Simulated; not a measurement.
# What other settings do to the phonons of YbSb (Fm-3m)

Which inputs matter for the phonons of YbSb (Fm-3m), and which break the run?

Calculated with an electronic-structure code; DFT PBEsol, scalar-relativistic, plane waves, PAW.

This is a report of a sequence of runs, with most program output left out.

### 1. Set-up

It takes space group Fm-3m (No. 225, cubic). Conventional cell: a = 6.105 Å, b = 6.105 Å, c = 6.105 Å, α = 90.00°, β = 90.00°, γ = 90.00°. Nearest to Yb lie 6 Sb at 3.05 Å. Nearest to Sb lie 6 Yb at 3.05 Å. Farther neighbours are not listed.

### 2. Modes at Γ

The cell comes from relaxations at this level that are not shown. The zone centre comes first: it holds the modes that light can see, as far as symmetry allows. No field response is asked, since the mesh shows no gap.

input.yaml reads:

```yaml
crystal:
  lattice:
    - [0.0, 3.0522995961, 3.0522995961]
    - [3.0522995961, 0.0, 3.0522995961]
    - [3.0522995961, 3.0522995961, 0.0]
  atoms:
    - { symbol: Yb, position: [0.0, 0.0, 0.0] }
    - { symbol: Sb, position: [0.5, 0.5, 0.5] }
kpoints:
  mp_grid: { grid: [12, 12, 12] }
hamiltonian:
  xc: pbesol
scf:
  occupations: { method: methfessel_paxton, width: 0.2 }
output:
  eigenvalues: true
phonons:
  method: dfpt
```

On the command line:

```sh
$ dft run input.yaml --threads 4 --pin off --max-ram 14336MiB --backend cpu --events-out ev --progress --plain --runs-dir out
```

Run time: 13 s. Hardware: 4 threads of Intel Xeon Platinum 8488C (Sapphire Rapids), shared host; peak memory 1 GiB; 47 s of CPU time.

This step gave:

```
volume per atom                                         : 28.44 Å³
gap on the k-mesh                                       : 0 eV
sum-rule residual before enforcement                    : 4.76e-5 eV/Å²
point group                                             : m-3m
highest optical mode at the zone centre (no LO-TO term) : 139.9 cm⁻¹
lowest optical zone-centre mode                         : 139.9 cm⁻¹
```

Patterns of degenerate modes are one choice out of their space. Modes at Γ, with each element's share of the kinetic energy:

```csv
mode,frequency (cm⁻¹),symmetry,Yb %,Sb %
1,0.0,acoustic,59,41
2,0.0,acoustic,59,41
3,0.0,acoustic,59,41
4,139.9,T1u,41,59
5,139.9,T1u,41,59
6,139.9,T1u,41,59
```

Displacements in mode 6 (139.9 cm⁻¹), the largest set to 1:
```
Yb1  0.00  0.00 -0.70
Sb2  0.00  0.00  1.00
```

Before it was imposed, the acoustic sum rule was missed by 4.8e-5 eV/Å². Small misses are needed for a sound result but don't prove that mesh and cutoff are converged. The lowest optical mode is real, 140 cm⁻¹.

### 3. The dispersion

Stability and thermal properties need the whole zone. Linear response on a 4×4×4 q mesh gives force constants as far as a supercell of that size would.

input.yaml: that of step 2 with these lines changed.

```diff
@@ -18 +18,8 @@
   method: dfpt
+  qmesh: [4, 4, 4]
+  temperatures: { t_max: 1000, t_step: 50 }
+  qpath:
+    path:
+      - [[0.0, 0.0, 0.0], [0.5, 0.0, 0.5], [0.625, 0.25, 0.625]]
+      - [[0.375, 0.375, 0.75], [0.0, 0.0, 0.0], [0.5, 0.5, 0.5], [0.5, 0.25, 0.75], [0.5, 0.0, 0.5]]
+    npoints: 10
```

Wall time 7 min (4 threads); peak memory 5.6 GiB.

Numbers from this step:

- sum-rule residual before enforcement: 6.67e-5 eV/Å²
- lowest frequency on the path: 0 cm⁻¹
- highest frequency on the path or at a solved wavevector: 141.6 cm⁻¹
- mean frequency: 93.2 cm⁻¹
- Debye temperature (second moment): 186 K
- logarithmic mean frequency: 83.9 cm⁻¹
- lowest mode on the q mesh (acoustic modes at Γ apart): 23.93 cm⁻¹
- zero-point energy per atom: 17.32 meV
- heat capacity at 300 K: 24.47 J/(mol atoms K)
- vibrational entropy at 300 K: 47.88 J/(mol atoms K)

Frequencies (cm⁻¹) solved at each irreducible wavevector; negative means imaginary. Frequencies by wavevector, by row:

```csv
q in reciprocal lattice units,star,mode 1,mode 2,mode 3,mode 4,mode 5,mode 6
0 0 0,1,0,0,0,139.9,139.9,139.9
0 0 0.25,8,51.4,51.4,59.2,128.8,128.8,129.7
0 0 -0.5,4,88.9,88.9,98.5,104.5,104.5,105.5
0 0.25 0.25,6,23.9,23.9,92.7,104.6,140.4,140.4
0 0.25 -0.5,24,58.6,60.4,65.3,127.5,128.2,129.8
0 0.25 -0.25,12,32.8,89,95.4,102.5,104.8,140
0 -0.5 -0.5,3,38.5,38.5,48.1,139.6,139.6,141.6
0.25 -0.5 -0.25,6,40.3,40.3,91.5,100.2,139.9,139.9
```

Symmetry leaves 8 wavevectors to solve. The lowest mode among them, the acoustic zeros apart, lies at q = (0, 0.25, 0.25) and is real, 23.9 cm⁻¹.

### 4. Test: finite displacements in a 5×5×5 supercell

The change under test: finite displacements in a 5×5×5 supercell. Against the base run the input also has a cap on SCF iterations.

input.yaml: that of step 3 with these lines changed.

```diff
@@ -14,2 +14,3 @@
   occupations: { method: methfessel_paxton, width: 0.2 }
+  max_iter: 60
 output:
@@ -17,4 +18,4 @@
 phonons:
-  method: dfpt
-  qmesh: [4, 4, 4]
+  method: fd
+  supercell: [5, 5, 5]
   temperatures: { t_max: 1000, t_step: 50 }
```

The job ended after 0.03 s (4 threads; peak memory 0.04 GiB).

The input was rejected at the start.

The program's message: “Error: 3 input errors — fix all and re-run
  1. invalid value for `phonons.supercell`: axis 0: the count 5 must divide kpoints.mp_grid.grid dimension 12 — the displaced supercells solve the k-mesh fol …”

The fault put into the input: a supercell that doesn't divide the k mesh.

### 5. Test: a typed displacement of 0.0005 Å

The change under test: a typed displacement of 0.0005 Å. A short step drowns in force noise and a long one picks up anharmonic terms. Against the base run the input also has finite displacements, to which this key belongs, in place of linear response, in a 2×2×2 supercell.

input.yaml: that of step 4 with these lines changed.

```diff
@@ -14,3 +14,2 @@
   occupations: { method: methfessel_paxton, width: 0.2 }
-  max_iter: 60
 output:
@@ -19,3 +18,3 @@
   method: fd
-  supercell: [5, 5, 5]
+  supercell: [2, 2, 2]
   temperatures: { t_max: 1000, t_step: 50 }
@@ -26 +25,2 @@
     npoints: 10
+  amplitude: 0.0005
```

Run time: 2.5 min. Hardware: 4 threads; peak memory 3.3 GiB; 9.8 min of CPU time.

This step gave:

| Property | Result |
| --- | --- |
| atoms in the supercell | 16 |
| sum-rule residual before enforcement | 7.05e-5 eV/Å² |
| mean frequency | 93.5 cm⁻¹ |
| Debye temperature (second moment) | 187 K |
| logarithmic mean frequency | 84.1 cm⁻¹ |
| zero-point energy per atom | 17.39 meV |
| heat capacity at 300 K | 24.46 J/(mol atoms K) |
| vibrational entropy at 300 K | 47.84 J/(mol atoms K) |

Patterns of degenerate modes are one choice out of their space. The modes at Γ (shares of kinetic energy by element, %):

```csv
mode,frequency (cm⁻¹),symmetry,Yb %,Sb %
1,0.0,acoustic,59,41
2,0.0,acoustic,59,41
3,0.0,acoustic,59,41
4,139.9,T1u,41,59
5,139.9,T1u,41,59
6,139.9,T1u,41,59
```

With finite displacements and a typed displacement of 0.0005 Å in place of linear response, the modes at Γ move by less than 0.1 cm⁻¹.

### 6. Summary of results

| Item | Value |
| --- | --- |
| highest optical mode at the zone centre (no LO-TO term), base | 140 cm⁻¹ |
| lowest optical zone-centre mode, base | 140 cm⁻¹ |
| highest optical mode at the zone centre (no LO-TO term), a typed displacement of 0.0005 Å | 140 cm⁻¹ |
| lowest optical zone-centre mode, a typed displacement of 0.0005 Å | 140 cm⁻¹ |

What this shows: With finite displacements in a 5×5×5 supercell the run was refused at the start: a supercell that doesn't divide the k mesh. With finite displacements and a typed displacement of 0.0005 Å in place of linear response, the modes at Γ move by less than 0.1 cm⁻¹. With no gap, or one that is small against the smearing, the frequencies hang on the k mesh and the smearing, most of all near Kohn anomalies. The phonon runs are without spin polarisation, although the cell has an odd electron count. The 4f shell is treated without a U, so valence and screening may be off. Spin-orbit coupling is left out, which can matter for the heavy elements here. A phonon run warned that its eigensolver left some bands unconverged in a pass. These are harmonic frequencies at zero temperature: anharmonic shifts, linewidths and thermal expansion are left out.

[Logs are printed without paths, hosts, clocks, repeated set-up lines and the standing remarks that a program may print on its own settings, such as how far it seeks lower states.]

[Hosts, paths, dates, database ids (printed as entryN), source tags and the programs' standing remarks are cut or masked in the printed files.]
